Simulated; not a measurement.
# The complex Be_Al-H in AlN (P6_3mc) at charge 0, part 3 of 3

One charge state (0) of a complex in AlN (P6_3mc), run in a cell of 96 host atoms with 1 Be put on a site of the host and 1 H added.

Plane-wave PAW DFT, PBE; relaxation and single points of a defect supercell.

So far. Step 3 (Levels and charges at this geometry): Under PBE at the zone centre alone, the highest filled state is spread over 59 of 97 atoms, and the lowest empty one, 4.02 eV above it, is spread over 96 of 97 atoms.

## (4) One more run at this charge

Level of this step: plane-wave DFT, PBE; single point of a neutral defect supercell on the structure relaxed with PBE, settings changed.

A result that moves with a numerical setting isn't converged in it, so settings are changed against the first run's last step.

File q0.try0/input.yaml:

```yaml
crystal:
  lattice:
    - [9.39088498, 5.42182997, 0.0]
    - [-9.39088498, 5.42182997, 0.0]
    - [0.0, 0.0, 10.03558267]
  atoms:
    - { symbol: Al, position: [-0.00084384, 0.16561, 0.25066631] }
    - { symbol: Al, position: [0.16616903, 0.00037448, 0.24988831] }
    - { symbol: Al, position: [0.33347988, 0.3341085, 0.24949786] }
    - { symbol: Al, position: [-0.00210022, 0.33073145, 0.50011169] }
    - { symbol: Al, position: [0.16681364, 0.16692733, 0.5001738] }
    - { symbol: Al, position: [0.33408914, 0.0030916, 0.50011072] }
    - { symbol: "N", position: [-0.00117426, 0.33234376, 0.19082884] }
    - { symbol: "N", position: [0.16664293, 0.16716942, 0.19115146] }
    - { symbol: "N", position: [0.33339482, 0.00147427, 0.19083091] }
    - { symbol: "N", position: [-0.00155913, 0.163984, 0.44152168] }
    - { symbol: "N", position: [0.16735439, 0.00144117, 0.44064752] }
    - { symbol: "N", position: [0.33410047, 0.33448618, 0.44066] }
    - { symbol: Al, position: [0.00051628, 0.16633758, 0.75038485] }
    - { symbol: Al, position: [0.16792935, 0.00052616, 0.75085626] }
    - { symbol: Al, position: [0.33451035, 0.3333115, 0.7500741] }
    - { symbol: Al, position: [3.217e-05, 0.33304139, 1.00008064] }
    - { symbol: Al, position: [0.16706399, 0.16698266, 1.00040107] }
    - { symbol: Al, position: [0.33390415, 0.00078009, 1.00008173] }
    - { symbol: "N", position: [0.00074534, 0.33300563, 0.69099748] }
    - { symbol: "N", position: [0.16757171, 0.16698044, 0.69107851] }
    - { symbol: "N", position: [0.33465306, 0.00081648, 0.69099631] }
    - { symbol: "N", position: [0.00011212, 0.16633572, 0.9414606] }
    - { symbol: "N", position: [0.16692728, 0.00020881, 0.94162034] }
    - { symbol: "N", position: [0.33405757, 0.33313846, 0.94069791] }
    - { symbol: Al, position: [0.00011041, 0.66691112, 0.25051125] }
    - { symbol: Al, position: [0.16513962, 0.49916314, 0.24895357] }
    - { symbol: Al, position: [0.33288753, 0.83465374, 0.24895888] }
    - { symbol: Al, position: [0.00307534, 0.83445612, 0.50055545] }
    - { symbol: Al, position: [0.16688146, 0.66691044, 0.49976972] }
    - { symbol: Al, position: [0.32596631, 0.49523869, 0.5004992] }
    - { symbol: "N", position: [-0.00106196, 0.83310853, 0.19217901] }
    - { symbol: "N", position: [0.16672144, 0.66691111, 0.19068432] }
    - { symbol: "N", position: [0.33087181, 0.49873149, 0.18735041] }
    - { symbol: "N", position: [0.0013808, 0.66691289, 0.44125808] }
    - { symbol: "N", position: [0.16298318, 0.49806583, 0.44011768] }
    - { symbol: "N", position: [0.33183908, 0.83575057, 0.4401204] }
    - { symbol: Al, position: [0.00134372, 0.66691184, 0.75078935] }
    - { symbol: Al, position: [0.16741069, 0.50025934, 0.74968156] }
    - { symbol: Al, position: [0.33406544, 0.83356239, 0.74967825] }
    - { symbol: Al, position: [-1.964e-05, 0.83343034, 1.00103995] }
    - { symbol: Al, position: [0.16704266, 0.66691133, 0.99977489] }
    - { symbol: Al, position: [0.33333452, 0.49981662, 0.99706088] }
    - { symbol: "N", position: [0.00242149, 0.83390879, 0.69156542] }
    - { symbol: "N", position: [0.16791398, 0.66691155, 0.69048217] }
    - { symbol: "N", position: [0.3346486, 0.50030343, 0.69006167] }
    - { symbol: "N", position: [0.00043308, 0.66691109, 0.9416218] }
    - { symbol: "N", position: [0.16647684, 0.49999322, 0.94003493] }
    - { symbol: "N", position: [0.33339746, 0.83382857, 0.94003305] }
    - { symbol: Al, position: [0.50045746, 0.16821471, 0.25066617] }
    - { symbol: Al, position: [0.66628298, -0.00028786, 0.24950001] }
    - { symbol: Al, position: [0.83270169, 0.33344532, 0.24988839] }
    - { symbol: Al, position: [0.50398447, 0.33950848, 0.50118951] }
    - { symbol: Al, position: [0.66679562, 0.16689794, 0.50017509] }
    - { symbol: Al, position: [0.83139885, -0.00567443, 0.50119131] }
    - { symbol: "N", position: [0.50170554, 0.33591003, 0.1928946] }
    - { symbol: "N", position: [0.66638193, 0.16664851, 0.19115114] }
    - { symbol: "N", position: [0.83270554, -0.00209158, 0.19289851] }
    - { symbol: "N", position: [0.50136917, 0.16984541, 0.44152165] }
    - { symbol: "N", position: [0.66653142, -0.00066152, 0.44066543] }
    - { symbol: "N", position: [0.83281673, 0.33238295, 0.44064778] }
    - { symbol: Al, position: [0.50109033, 0.16748744, 0.75038477] }
    - { symbol: Al, position: [0.66811182, 0.0005112, 0.75007352] }
    - { symbol: Al, position: [0.83431316, 0.3332978, 0.75085659] }
    - { symbol: Al, position: [0.50138847, 0.3346463, 1.00117829] }
    - { symbol: Al, position: [0.66699084, 0.1668383, 1.00040017] }
    - { symbol: Al, position: [0.83365413, -0.00082392, 1.00117939] }
    - { symbol: "N", position: [0.50109304, 0.33389914, 0.69156736] }
    - { symbol: "N", position: [0.66750114, 0.16684135, 0.6910805] }
    - { symbol: "N", position: [0.83410656, -7.637e-05, 0.69156697] }
    - { symbol: "N", position: [0.50068657, 0.16748545, 0.94146039] }
    - { symbol: "N", position: [0.66782992, 0.00068189, 0.94069843] }
    - { symbol: "N", position: [0.83362639, 0.33361212, 0.94162007] }
    - { symbol: Al, position: [0.49594362, 0.66690871, 0.24121175] }
    - { symbol: Al, position: [0.66770589, 0.5039174, 0.25525812] }
    - { symbol: Al, position: [0.8307006, 0.82990201, 0.25526218] }
    - { symbol: Al, position: [0.49765317, 0.83857452, 0.50050206] }
    - { symbol: Be, position: [0.71961274, 0.66692156, 0.52321538] }
    - { symbol: Al, position: [0.83552512, 0.49937266, 0.50055402] }
    - { symbol: "N", position: [0.49905156, 0.8350858, 0.18735281] }
    - { symbol: "N", position: [0.66421963, 0.6669107, 0.19088298] }
    - { symbol: "N", position: [0.83273908, 0.50071298, 0.1921807] }
    - { symbol: "N", position: [0.47824, 0.66690188, 0.43122455] }
    - { symbol: "N", position: [0.67224783, 0.50881489, 0.44669375] }
    - { symbol: "N", position: [0.83036086, 0.82502203, 0.44670018] }
    - { symbol: Al, position: [0.50486457, 0.66691137, 0.745491] }
    - { symbol: Al, position: [0.66817295, 0.50029271, 0.74965674] }
    - { symbol: Al, position: [0.83479454, 0.83353189, 0.74965922] }
    - { symbol: Al, position: [0.50042827, 0.83400223, 0.99706161] }
    - { symbol: Al, position: [0.66740594, 0.66691075, 0.99993206] }
    - { symbol: Al, position: [0.8334595, 0.50039096, 1.00104145] }
    - { symbol: "N", position: [0.50126075, 0.83351932, 0.69006309] }
    - { symbol: "N", position: [0.67222575, 0.6669165, 0.68498429] }
    - { symbol: "N", position: [0.835424, 0.49991626, 0.69156357] }
    - { symbol: "N", position: [0.50124228, 0.66691018, 0.93797122] }
    - { symbol: "N", position: [0.66748676, 0.50056594, 0.94070397] }
    - { symbol: "N", position: [0.83383387, 0.83325791, 0.94070589] }
    - { symbol: H, position: [0.56839587, 0.66683401, 0.45945545] }
  host:
    repeats: [2, 2, 2]
    atoms:
      - { symbol: Al, position: [0.0, 0.33333333, 0.50021897] }
      - { symbol: Al, position: [0.33333333, 0.0, 0.50021897] }
      # ... 10 more atoms of the perfect host
basis:
  ecutwfc: "40.4 Ry"
  xc_grid: 2
hamiltonian:
  xc: pbe
kpoints:
  mp_grid: { grid: [1, 1, 1] }
scf:
  occupations: { method: fermi_dirac, width: 0.01 }
  eigensolver: { kind: davidson }
  max_iter: 80
output:
  forces: true
  eigenvalues: true
  charged_corrections:
    epsilon: [4.48, 4.48, 4.7]
    static_epsilon: [8.29, 8.29, 9.84]
    defect_position: [0.666667, 0.666667, 0.500109]
```

Run with:

```bash
dft run input.yaml --threads 4 --pin off --max-ram 9420MiB --backend cpu --events-out ev --progress --plain --runs-dir out
```

Numbers of over 12 decimals in the logs are rounded to 6 here.

The program printed:

```text
[...]
Crystal: 97 atoms, lattice volume = 1021.939 Å³
Basis set: ecut = 549.670002 eV, 29853 PW (Γ), exchange–correlation on 180×180×160 points (8 copies of the dense FFT grid, shifted against one another)
Bands: 289, of which v1, the nominal top of the filled ones, is band 192 counted from 1 (191 counted from 0)
Symmetry: 1 space group operations
[...]
k-points: 1
[...]
SCF iter   1: F=—  HF=-43933.596798 eV  |F-HF|=—  |Δ(HF+E_count)|=         —  Δρ=1.45e-3  dr2=2.38e-2  ethr=1.77e-3  ⟨swp⟩=20.0  Hψ=1730  notcnv=1
[...]
SCF iter   3: F=—  HF=-43933.615052 eV  |F-HF|=—  |Δ(HF+E_count)|=   5.31e-4  Δρ=3.30e-4  dr2=1.10e-3  ethr=1.06e-6  ⟨swp⟩=5.0  Hψ=415  notcnv=0  defer=1
automatic band count: iteration 3 solves 213 bands in place of 289: the levels show a gap, and the empty bands left out lie too high to hold charge; the band table lists the bands solved (type scf.n_extra_bands for more)
SCF iter   4: F=—  HF=-43933.615489 eV  |F-HF|=—  |Δ(HF+E_count)|=   4.37e-4  Δρ=1.09e-4  dr2=1.30e-4  ethr=2.87e-7  ⟨swp⟩=6.0  Hψ=654  notcnv=0  defer=5
[...]
SCF iter   7: F=—  HF=-43933.617649 eV  |F-HF|=—  |Δ(HF+E_count)|=   5.18e-7  Δρ=4.05e-6  dr2=1.34e-7  ethr=3.85e-11  ⟨swp⟩=3.0  Hψ=1050  notcnv=0
eigensolver tolerance schedule: the retry pair's looser diagonalisation over-reported the residual by 0.10 of it (diagonalisation noise at 0.11 of the residual, at the tolerance the schedule requests for it); [...]
SCF iter   8: F=-43933.617649 eV  HF=-43933.617649 eV  |F-HF|=1.59e-8  |Δ(HF+E_count)|=   4.10e-8  Δρ=1.62e-6  dr2=2.51e-8  ethr=3.50e-11  ⟨swp⟩=4.0  Hψ=537  notcnv=0
SCF 1 converged in 8 iterations: F = -43933.617649 eV  dr2 = 2.51e-8
  Residual-converged pass: ⟨swp⟩=3.0  Hψ=410  notcnv=0  max |occ|·‖R‖ = 6.4e-6 eV (tolerance 6.7e-6 eV)  dr2=2.78e-8  dr2_onsite=1.81e-9  max |Δocc| = 0.0e0
[...]
SCF converged after 8 iterations
Free energy (F): -43933.617649 eV
[...]
Internal energy: -43933.617649 eV  (E = F + TS)
E sigma→0 (E₀):  -43933.617649 eV
Fermi energy:    8.904279 eV
[...]
--- Forces (eV/Å), atoms counted from 1 ---
  atom   1  Al    -0.00020520    -0.00008166     0.00000513
  atom   2  Al     0.00036132     0.00007197    -0.00004317
  [... 49 atoms left out ...]
  atom  52  Al     0.00061594    -0.00202974    -0.00017916
  [... 21 atoms left out ...]
  atom  74  Al     0.00050444     0.00011537    -0.00141656
  atom  75  Al     0.00000447     0.00074885    -0.00116368
  [... 1 atom left out ...]
  atom  77  Be    -0.00057980     0.00009995     0.00250201
  [... 4 atoms left out ...]
  atom  82  N      0.00967493     0.00548609     0.00378092
  atom  83  N      0.00159916    -0.00093287    -0.00111663
  atom  84  N      0.00012484     0.00148587    -0.00198293
  atom  85  Al     0.00149570     0.00087019    -0.00086923
  [... 6 atoms left out ...]
  atom  92  N      0.00002119    -0.00084710     0.00235438
  [... 4 atoms left out ...]
  atom  97  H     -0.00788198    -0.00429989    -0.00226864
  max |Σ_I F_I| component: 2.22e-4 eV/Å
--- Band table (eV) ---
[...]
```

It took 22 s on 4 threads of Arm Neoverse V1, shared host; peak memory 1.8 GiB.

The change under test: basis.ecutwfc = "40.4 Ry" (was 420) and scf.eigensolver.kind = "davidson". Keys that steer the run, such as step limits, occupations and the start, can differ too, as the input shows.

The energy moves by -0.232 eV against the sound run on this structure.

From the caveats of place-levels on the PBE run of this state at the zone centre alone, each cut to its opening words:

- charge 0: its only k-point is the zone centre, where a defect's energies can be off by tenths of an eV or more
- charge 0: its displacements don't fall off away from the defect: farther atoms stand 0.012 Å off the host's places

## (5) Results

```json
{"charge": "0", "total moment": "none, the run has no spin polarisation", "energy gained in the first finished relaxation of this state as set up": "8.57 eV, from the start as set up", "largest displacement from the places given at the start": "0.62 Å", "atoms nearest to the centre": "Be 0.62, H 1.14, N 1.82, N 1.83, N 1.86, N 2.16 Å", "highest filled state at the first k-point": "spread over 59 of 97 atoms", "lowest empty state at the first k-point": "4.02 eV above it, spread over 96 of 97 atoms"}
```

In words: At charge 0 the cell relaxes by 8.57 eV from its start (a figure that depends in part on that start) in its first finished relaxation; after the last one (PBE) atoms stand up to 0.62 Å from the places given at the start; at the first k-point the highest filled state is spread over 59 of 97 atoms and the lowest empty one lies 4.02 eV above it. place-levels (PBE) holds charge 0 at 0 μB. The energy fell by 8.574 eV from the randomly displaced start; against the sites as typed, Be77 ends farthest off, by 0.62 Å, once the mean shift is taken out. What this leaves open: sampling at the zone centre alone can move energies of charged and open-shell states by tenths of an eV or more in cells of this size; PBE makes the gap too small and tends to spread out bound carriers.

[Logs are printed without paths, hosts, clocks, repeated set-up lines and the standing remarks that a program may print on its own settings, such as how far it seeks lower states.]

[Hosts, paths, dates, database ids (printed as entryN), source tags and the programs' standing remarks are cut or masked in the printed files.]

[A defect's name tells the site on which it was built; relaxed atoms can leave that site.]

[For some hosts the program warned that the k-mesh of the response run may be too coarse for force constants and the static dielectric constant; such warnings are not shown here.]
